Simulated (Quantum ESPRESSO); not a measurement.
# Angle-resolved view of bilayer GeS, part 7 of 10

Wanted: the bands by layer, the work function or ionisation potential, and valence spectra of bilayer GeS.

Quantum ESPRESSO 7.5; DFT, PBEsol, plane waves, ultrasoft GBRV pseudopotentials, scalar-relativistic (the session's first sound run).

So far. Step 2 (The crystal that the slab is cut from: self-consistent …): At this level the gap is 1.05 eV on the k-mesh of the self-consistent run, which can miss the band edges.

**8. Projected DOS and spectra (continued)**

Window up to 4.2 eV. Shell moments, by row:

```
element  shell  occupied states an atom  centre of occupied part (eV)  rms width of occupied part (eV)  centre up to the window's top (eV)  rms width up to the window's top (eV)
     Ge     3d                    9.999                        -24.21                            0.424                              -24.21                                 0.4569
     Ge     4s                    1.801                        -6.511                            3.764                              -5.887                                  4.319
     Ge     4p                    1.974                        -4.687                            4.035                             -0.5871                                  4.763
      S     3s                    1.735                        -11.73                            2.959                              -10.34                                   5.11
      S     3p                    4.414                        -3.421                             2.42                              -2.436                                  3.245
```

Shapes are the site's partial DOS without matrix elements, which overweights lines from ligand s bands. Emission peaks, by row:

```csv
line,energy (eV),height (%)
Ge K-beta valence,-12.9,27.77
Ge K-beta valence,-3.253,100
"Ge K-beta valence, E along x",-12.75,30.68
"Ge K-beta valence, E along x",-3.503,106.8
"Ge K-beta valence, E along y",-13,26.41
"Ge K-beta valence, E along y",-2.953,101.6
"Ge K-beta valence, E along z",-12.95,26.44
"Ge K-beta valence, E along z",-1.203,113.7
Ge L3-N1,-13.25,18.54
Ge L3-N1,-7.903,100
Ge L3-N1,-0.8531,55.31
S K-beta,-7.803,26.16
S K-beta,-2.403,100
"S K-beta, E along x",-7.853,29.34
"S K-beta, E along x",-2.253,98.51
"S K-beta, E along y",-7.703,24.15
"S K-beta, E along y",-2.403,100.8
"S K-beta, E along z",-7.803,25.19
"S K-beta, E along z",-2.403,101
"S K-beta, E along z",-1.003,83.16
"S L2,3",-12.65,100
"S L2,3",-7.553,13.79
"S L2,3",-2.753,5.338
```

The spectra weight each projected shell by its atomic cross section (Dirac–Hartree–Slater) and angular factor, for linear light with the analyser at 30° from the polarisation. Broadening, on top of any smearing of the DOS itself: a Gaussian of 0.3 eV and a Lorentzian of 0.05 eV plus 0.08 times the binding energy (full widths). Each atom is damped by exp[−depth/(λ cos θ)], θ = 45° from the normal, λ from the universal curve. Curves are cut 10 eV under the photon energy, above any shell that the free atom's threshold puts out of reach, or at the lower edge of the window: 11.2 eV at 21.2 eV, 24.7 eV at 40.8 eV, 24.7 eV at 900 eV, 24.7 eV at 1486.7 eV and 24.7 eV at 5414.7 eV. Dipole terms alone, which is rough above 3 keV; no background, satellites or final-state effects.

Share of each shell in the spectrum's area (%), by photon energy:

```csv
shell,21.2 eV,40.8 eV,900 eV,1486.7 eV,5414.7 eV
Ge 3d,0.0,45.7,77.4,66.2,22.6
Ge 4s,0.0,8.9,5.3,10.0,37.7
Ge 4p,20.7,5.9,3.1,4.7,7.0
S 3s,0.0,22.1,7.8,12.6,29.1
S 3p,79.3,17.4,6.4,6.4,3.6
```

**9. Bands by layer**

The bands are solved at chosen points on the fixed potential, and their plane-wave coefficients give each state's share by layer.

bands.in

```
&control
  calculation = 'bands'
  prefix = 'pes'
  outdir = './tmp'
  pseudo_dir = './pp'
  verbosity = 'high'
/
&system
  ibrav = 0
  nat = 8
  ntyp = 2
  ecutwfc = 40.0
  ecutrho = 200.0
  occupations = 'smearing'
  nbnd = 51
  smearing = 'fd'
  degauss = 0.00147
/
&electrons
  conv_thr = 4.8e-08
  mixing_beta = 0.3
  electron_maxstep = 120
  mixing_mode = 'local-TF'
  diago_full_acc = .true.
/
ATOMIC_SPECIES
Ge 72.6300 ge_pbesol_v1.4.uspp.F.UPF
S 32.0600 s_pbesol_v1.4.uspp.F.UPF
CELL_PARAMETERS angstrom
 3.645999740 0.000000000 0.000000000
 0.000000000 4.298998300 0.000000000
 0.000000000 0.000000000 22.921539940
ATOMIC_POSITIONS crystal
Ge 0.750000000 0.879768170 0.666111500
S 0.250000000 0.502396450 0.656122480
S 0.750000000 0.002701930 0.564058010
Ge 0.250000000 0.377970730 0.553094230
Ge 0.750000000 0.622029270 0.446905770
S 0.250000000 0.997298070 0.435941990
S 0.750000000 0.497603550 0.343877520
Ge 0.250000000 0.120231830 0.333888500
K_POINTS crystal
48
 0.50000000 0.00000000 0.00000000 1
 0.45833333 0.00000000 0.00000000 1
 0.41666667 0.00000000 0.00000000 1
 0.37500000 0.00000000 0.00000000 1
 0.33333333 0.00000000 0.00000000 1
 0.29166667 0.00000000 0.00000000 1
 ! [... 40 more points ...]
 0.50000000 0.08333333 0.00000000 1
 0.50000000 0.04166667 0.00000000 1
```

On the command line:

```
OMP_NUM_THREADS=1 mpirun -n 4 pw.x -nk 4 -in bands.in > bands.out
```

The program printed:

```text
[banner, memory and clock lines left out]
Program PWSCF v.7.5 starts

          URL

     Atomic positions and unit cell read from directory:
     ./tmp/pes.save/

     Message from routine setup:
     using ibrav=0 with symmetry is DISCOURAGED, use correct ibrav instead

     G-vector sticks info

     bravais-lattice index     =            0
     lattice parameter (alat)  =       6.8899  a.u.
     unit-cell volume          =    2424.5118 (a.u.)^3
     number of atoms/cell      =            8
     number of atomic types    =            2
     number of electrons       =        80.00
     number of Kohn-Sham states=           51
     kinetic-energy cutoff     =      40.0000  Ry
     charge density cutoff     =     200.0000  Ry
     Exchange-correlation= SLA  PW   PSX  PSC
                           (   1   4  10   8   0   0   0)

     celldm(1)=   6.889941  celldm(2)=   0.000000  celldm(3)=   0.000000
     celldm(4)=   0.000000  celldm(5)=   0.000000  celldm(6)=   0.000000

     crystal axes: (cart. coord. in units of alat)
               a(1) = (   1.000000   0.000000   0.000000 )
               a(2) = (   0.000000   1.179100   0.000000 )
               a(3) = (   0.000000   0.000000   6.286764 )

     reciprocal axes: (cart. coord. in units 2 pi/alat)
               b(1) = (  1.000000  0.000000  0.000000 )
               b(2) = (  0.000000  0.848104  0.000000 )
               b(3) = (  0.000000  0.000000  0.159064 )

     PseudoPot. # 1 for Ge read from file:
     ./pp/ge_pbesol_v1.4.uspp.F.UPF
     Pseudo is Ultrasoft + core correction, Zval = 14.0
     Generated by new atomic code, or converted to UPF format
     Using radial grid of  873 points,  6 beta functions with:
                l(1) =   0
                l(2) =   0
                l(3) =   1
                l(4) =   1
                l(5) =   2
                l(6) =   2
     Q(r) pseudized with  8 coefficients,  rinner =    1.400   1.400   1.400
                                                       1.400   1.400

     PseudoPot. # 2 for S  read from file:
     ./pp/s_pbesol_v1.4.uspp.F.UPF
     Pseudo is Ultrasoft + core correction, Zval =  6.0
     Generated by new atomic code, or converted to UPF format
     Using radial grid of  907 points,  6 beta functions with:
                l(1) =   0
                l(2) =   0
                l(3) =   1
                l(4) =   1
                l(5) =   2
                l(6) =   2
     Q(r) pseudized with  8 coefficients,  rinner =    1.300   1.300   1.300
                                                       1.300   1.300

     atomic species   valence    mass     pseudopotential
     Ge               14.00    72.63000     Ge( 1.00)
     S                 6.00    32.06000     S ( 1.00)

      4 Sym. Ops., with inversion, found ( 2 have fractional translation)

                                    s                        frac. trans.

      isym =  1     identity

 cryst.   s( 1) = (     1          0          0      )
                  (     0          1          0      )
                  (     0          0          1      )

 cart.    s( 1) = (  1.0000000  0.0000000  0.0000000 )
                  (  0.0000000  1.0000000  0.0000000 )
                  (  0.0000000  0.0000000  1.0000000 )

      isym =  2     180 deg rotation - cart. axis [1,0,0]

 cryst.   s( 2) = (     1          0          0      )    f =(  0.5000000 )
                  (     0         -1          0      )       (  0.0000000 )
                  (     0          0         -1      )       (  0.0000000 )

 cart.    s( 2) = (  1.0000000  0.0000000  0.0000000 )    f =(  0.5000000 )
                  (  0.0000000 -1.0000000  0.0000000 )       (  0.0000000 )
                  (  0.0000000  0.0000000 -1.0000000 )       (  0.0000000 )

      isym =  3     inversion

 cryst.   s( 3) = (    -1          0          0      )
                  (     0         -1          0      )
                  (     0          0         -1      )

 cart.    s( 3) = ( -1.0000000  0.0000000  0.0000000 )
                  (  0.0000000 -1.0000000  0.0000000 )
                  (  0.0000000  0.0000000 -1.0000000 )

      isym =  4     inv. 180 deg rotation - cart. axis [1,0,0]

 cryst.   s( 4) = (    -1          0          0      )    f =(  0.5000000 )
                  (     0          1          0      )       (  0.0000000 )
                  (     0          0          1      )       (  0.0000000 )

 cart.    s( 4) = ( -1.0000000  0.0000000  0.0000000 )    f =(  0.5000000 )
                  (  0.0000000  1.0000000  0.0000000 )       (  0.0000000 )
                  (  0.0000000  0.0000000  1.0000000 )       (  0.0000000 )

   Cartesian axes

     site n.     atom                  positions (alat units)
         1        Ge     tau(   1) = (   0.7500000   1.0373347   4.1876858  )
         2        S      tau(   2) = (   0.2500000   0.5923757   4.1248872  )
         3        S      tau(   3) = (   0.7500000   0.0031858   3.5460996  )
         4        Ge     tau(   4) = (   0.2500000   0.4456653   3.4771729  )
         5        Ge     tau(   5) = (   0.7500000   0.7334347   2.8095911  )
         6        S      tau(   6) = (   0.2500000   1.1759142   2.7406644  )
         7        S      tau(   7) = (   0.7500000   0.5867243   2.1618768  )
         8        Ge     tau(   8) = (   0.2500000   0.1417654   2.0990782  )

   Crystallographic axes

     site n.     atom                  positions (cryst. coord.)
         1        Ge     tau(   1) = (  0.7500000  0.8797682  0.6661115  )
         2        S      tau(   2) = (  0.2500000  0.5023964  0.6561225  )
         3        S      tau(   3) = (  0.7500000  0.0027019  0.5640580  )
         4        Ge     tau(   4) = (  0.2500000  0.3779707  0.5530942  )
         5        Ge     tau(   5) = (  0.7500000  0.6220293  0.4469058  )
         6        S      tau(   6) = (  0.2500000  0.9972981  0.4359420  )
         7        S      tau(   7) = (  0.7500000  0.4976036  0.3438775  )
         8        Ge     tau(   8) = (  0.2500000  0.1202318  0.3338885  )

     number of k points=    48  Fermi-Dirac smearing, width (Ry)=  0.0015
                       cart. coord. in units 2pi/alat
        k(    1) = (   0.5000000   0.0000000   0.0000000), wk =   0.0416667
        k(    2) = (   0.4583333   0.0000000   0.0000000), wk =   0.0416667
        k(    3) = (   0.4166667   0.0000000   0.0000000), wk =   0.0416667
        k(    4) = (   0.3750000   0.0000000   0.0000000), wk =   0.0416667
        k(    5) = (   0.3333333   0.0000000   0.0000000), wk =   0.0416667
        k(    6) = (   0.2916667   0.0000000   0.0000000), wk =   0.0416667
        k(    7) = (   0.2500000   0.0000000   0.0000000), wk =   0.0416667
        k(    8) = (   0.2083333   0.0000000   0.0000000), wk =   0.0416667
        k(    9) = (   0.1666667   0.0000000   0.0000000), wk =   0.0416667
        k(   10) = (   0.1250000   0.0000000   0.0000000), wk =   0.0416667
        k(   11) = (   0.0833333   0.0000000   0.0000000), wk =   0.0416667
        k(   12) = (   0.0416667   0.0000000   0.0000000), wk =   0.0416667
        k(   13) = (   0.0000000   0.0000000   0.0000000), wk =   0.0416667
        k(   14) = (   0.0000000   0.0353377   0.0000000), wk =   0.0416667
        k(   15) = (   0.0000000   0.0706754   0.0000000), wk =   0.0416667
        k(   16) = (   0.0000000   0.1060131   0.0000000), wk =   0.0416667
[...]
cryst. coord.
[...]
k(   41) = (   0.5000000   0.3333333   0.0000000), wk =   0.0416667
        k(   42) = (   0.5000000   0.2916667   0.0000000), wk =   0.0416667
        k(   43) = (   0.5000000   0.2500000   0.0000000), wk =   0.0416667
        k(   44) = (   0.5000000   0.2083333   0.0000000), wk =   0.0416667
        k(   45) = (   0.5000000   0.1666667   0.0000000), wk =   0.0416667
        k(   46) = (   0.5000000   0.1250000   0.0000000), wk =   0.0416667
        k(   47) = (   0.5000000   0.0833333   0.0000000), wk =   0.0416667
        k(   48) = (   0.5000000   0.0416667   0.0000000), wk =   0.0416667

     Dense  grid:   115713 G-vectors     FFT dimensions: (  32,  40, 200)

     Smooth grid:    82869 G-vectors     FFT dimensions: (  30,  36, 180)

     Dynamical RAM for                 wfc:       8.06 MB

     Dynamical RAM for     wfc (w. buffer):       8.06 MB

     Dynamical RAM for           str. fact:       3.53 MB

     Dynamical RAM for           local pot:       0.00 MB

     Dynamical RAM for          nlocal pot:      22.76 MB

     Dynamical RAM for                qrad:       2.27 MB

     Dynamical RAM for          rho,v,vnew:      11.16 MB

     Dynamical RAM for           G-vectors:       7.25 MB

     Dynamical RAM for          h,s,v(r/c):       0.48 MB

     Dynamical RAM for          <psi|beta>:       0.11 MB

     Dynamical RAM for                 psi:      16.12 MB

     Dynamical RAM for                hpsi:      16.12 MB

     Dynamical RAM for                spsi:      16.12 MB

     Dynamical RAM for      wfcinit/wfcrot:      16.18 MB

     Dynamical RAM for           addusdens:      85.19 MB

     The potential is recalculated from file :
     ./tmp/pes.save/charge-density

     negative rho (up, down):  7.408E-05 0.000E+00
     Starting wfcs are   52 randomized atomic wfcs

     Band Structure Calculation
     Davidson diagonalization with overlap

     Computing kpt #:     1  of    12 on this pool

     Computing kpt #:     2  of    12 on this pool

     Computing kpt #:     3  of    12 on this pool

     Computing kpt #:     4  of    12 on this pool

     Computing kpt #:     5  of    12 on this pool

     Computing kpt #:     6  of    12 on this pool

     Computing kpt #:     7  of    12 on this pool

     Computing kpt #:     8  of    12 on this pool

     Computing kpt #:     9  of    12 on this pool

     Computing kpt #:    10  of    12 on this pool

     Computing kpt #:    11  of    12 on this pool

     Computing kpt #:    12  of    12 on this pool

     ethr =  6.00E-11,  avg # of iterations = 55.5

     End of band structure calculation

          k = 0.5000 0.0000 0.0000 ( 10370 PWs)   bands (ev):

   -23.6506 -23.6506 -23.6336 -23.6336 -23.6161 -23.6161 -23.6057 -23.6057
   -23.5820 -23.5820 -23.5690 -23.5690 -23.5554 -23.5554 -23.5335 -23.5335
   -23.5261 -23.5261 -23.5051 -23.5051 -12.2231 -12.2231 -11.9917 -11.9917
    -7.8044  -7.8044  -7.2850  -7.2850  -3.0243  -3.0243  -2.5902  -2.5902
    -1.9674  -1.9674  -1.5276  -1.5276  -0.7208  -0.7208  -0.4429  -0.4429
     2.3056   2.3056   2.4957   2.4957   3.0368   3.0368   3.4765   3.4765
     4.2833   4.2833   5.3668

          k = 0.4583 0.0000 0.0000 ( 10348 PWs)   bands (ev):

   -23.6507 -23.6503 -23.6341 -23.6335 -23.6166 -23.6156 -23.6068 -23.6046
   -23.5824 -23.5818 -23.5689 -23.5689 -23.5556 -23.5556 -23.5336 -23.5335
   -23.5260 -23.5260 -23.5052 -23.5052 -12.4027 -12.2467 -11.9414 -11.8856
    -7.9659  -7.6059  -7.4356  -7.0484  -3.1538  -2.9742  -2.6685  -2.5666
    -2.0009  -1.8972  -1.6439  -1.4632  -0.7764  -0.6199  -0.4606  -0.3780
     2.2365   2.3165   2.4626   2.6407   2.8964   3.2411   3.4258   3.6694
     4.1114   4.4690   5.2587

          k = 0.4167 0.0000 0.0000 ( 10364 PWs)   bands (ev):

   -23.6505 -23.6496 -23.6351 -23.6339 -23.6169 -23.6150 -23.6077 -23.6034
   -23.5829 -23.5818 -23.5686 -23.5686 -23.5562 -23.5562 -23.5336 -23.5336
   -23.5258 -23.5258 -23.5055 -23.5055 -12.6150 -12.4133 -11.7939 -11.7939
    -8.0553  -7.6198  -7.2517  -6.7645  -3.3309  -3.0078  -2.7767  -2.6029
[...]
4.1130   4.5667   5.2592

          k = 0.3750 0.0000 0.0000 ( 10384 PWs)   bands (ev):

[...]
4.3961   4.5409   5.3933

          k = 0.3333 0.0000 0.0000 ( 10384 PWs)   bands (ev):

[...]
4.6781   4.8097   5.5777

          k = 0.2917 0.0000 0.0000 ( 10366 PWs)   bands (ev):

[...]
5.0326   5.2711   5.7417

          k = 0.2500 0.0000 0.0000 ( 10366 PWs)   bands (ev):

[...]
5.2956   5.7412   5.8454

          k = 0.2083 0.0000 0.0000 ( 10344 PWs)   bands (ev):

[...]
5.4539   5.7286   5.8165

          k = 0.1667 0.0000 0.0000 ( 10348 PWs)   bands (ev):

[...]
5.5711   5.6756   5.7081

          k = 0.1250 0.0000 0.0000 ( 10352 PWs)   bands (ev):

[...]
5.4463   5.5829   5.9929

          k = 0.0833 0.0000 0.0000 ( 10346 PWs)   bands (ev):

[...]
5.3535   5.4973   6.2815

          k = 0.0417 0.0000 0.0000 ( 10323 PWs)   bands (ev):

[...]
5.2952   5.4363   6.2994

          k = 0.0000 0.0000 0.0000 ( 10311 PWs)   bands (ev):

[...]
5.2707   5.4118   6.2784

          k = 0.0000 0.0353 0.0000 ( 10327 PWs)   bands (ev):

[...]
5.2804   5.4289   6.2829

          k = 0.0000 0.0707 0.0000 ( 10319 PWs)   bands (ev):

[...]
5.3101   5.4788   6.2911

          k = 0.0000 0.1060 0.0000 ( 10315 PWs)   bands (ev):

[...]
5.3608   5.5576   6.1515

[...]
k = 0.5000 0.2827 0.0000 ( 10378 PWs)   bands (ev):

[...]
6.1342   6.1342   6.8753

          k = 0.5000 0.2474 0.0000 ( 10382 PWs)   bands (ev):

[...]
5.7290   5.7290   6.4749

          k = 0.5000 0.2120 0.0000 ( 10366 PWs)   bands (ev):

[...]
5.2715   5.2715   6.0335

          k = 0.5000 0.1767 0.0000 ( 10380 PWs)   bands (ev):

[...]
4.9358   4.9358   5.6084

          k = 0.5000 0.1414 0.0000 ( 10368 PWs)   bands (ev):

[...]
4.7507   4.7507   5.3358

          k = 0.5000 0.1060 0.0000 ( 10372 PWs)   bands (ev):

[...]
4.3979   4.3979   5.2919

          k = 0.5000 0.0707 0.0000 ( 10392 PWs)   bands (ev):

[...]
-2.1438  -2.1438  -1.5617  -1.5617  -0.7492  -0.7492  -0.3677  -0.3677
     2.2167   2.2167   2.5242   2.5242   3.3956   3.3956   3.9774   3.9774
     4.3099   4.3099   5.3228

          k = 0.5000 0.0353 0.0000 ( 10382 PWs)   bands (ev):

   -23.6507 -23.6507 -23.6336 -23.6336 -23.6161 -23.6161 -23.6057 -23.6057
   -23.5820 -23.5820 -23.5691 -23.5691 -23.5554 -23.5554 -23.5335 -23.5335
   -23.5261 -23.5261 -23.5051 -23.5051 -12.2190 -12.2190 -11.9880 -11.9880
    -7.7976  -7.7976  -7.2819  -7.2819  -3.0537  -3.0537  -2.6353  -2.6353
    -2.0237  -2.0237  -1.5269  -1.5269  -0.7247  -0.7247  -0.4219  -0.4219
     2.2638   2.2638   2.4980   2.4980   3.1208   3.1208   3.6336   3.6336
     4.2900   4.2900   5.3546

     XML data file, pseudopotentials, collected wavefunctions

                                        0.00s GPU  (     746 calls)
```

The job ended after 1.9 min (4 MPI ranks of Intel Xeon Platinum 8488C (Sapphire Rapids), shared host).

A(k,E), total over k along the path and E. Zero: valence-band maximum.

Ten even steps from '0' (0.05 eV⁻¹) to '9' (5.03 eV⁻¹), each cell a mean:
```
123434454433564456686324768421
446566554445677676754433677964
454668755666557865434687553564
767544567886676556443212444257
776432122236656663100000034546
964432222222343320000000003689
222100111100111100000000000122
000000000000010000000000000000
000112222111333321000000000000
112443333345446685210000001111
566432222444334325643323344555
764333455655442212444565444567
544456666545789854344434443345
776433222235688853442101124567
555544445678753375444111355665
766666766652113466345545555577
334454444311121125523677656642
002222232222100002555666664100
000124665310000000155565420000
000024223320000000012111000000
000231000122000000000000000000
001310000012200000000000000000
```
Columns: k along the path (Å⁻¹) from 0 to 3.18 (not evenly spaced); rows upwards: E (eV) from -6.8 to 4.51.

(Continued in part 8 of 10.)

[Logs are printed without paths, hosts, clocks, repeated set-up lines and the standing remarks that a program may print on its own settings, such as how far it seeks lower states.]

[Hosts, paths, dates, database ids (printed as entryN), source tags and the programs' standing remarks are cut or masked in the printed files.]

[Maps of the electrostatic potential energy from the unnamed code leave out the sawtooth potential of an applied field or a dipole correction, so their vacuum need not be flat; work functions include it.]
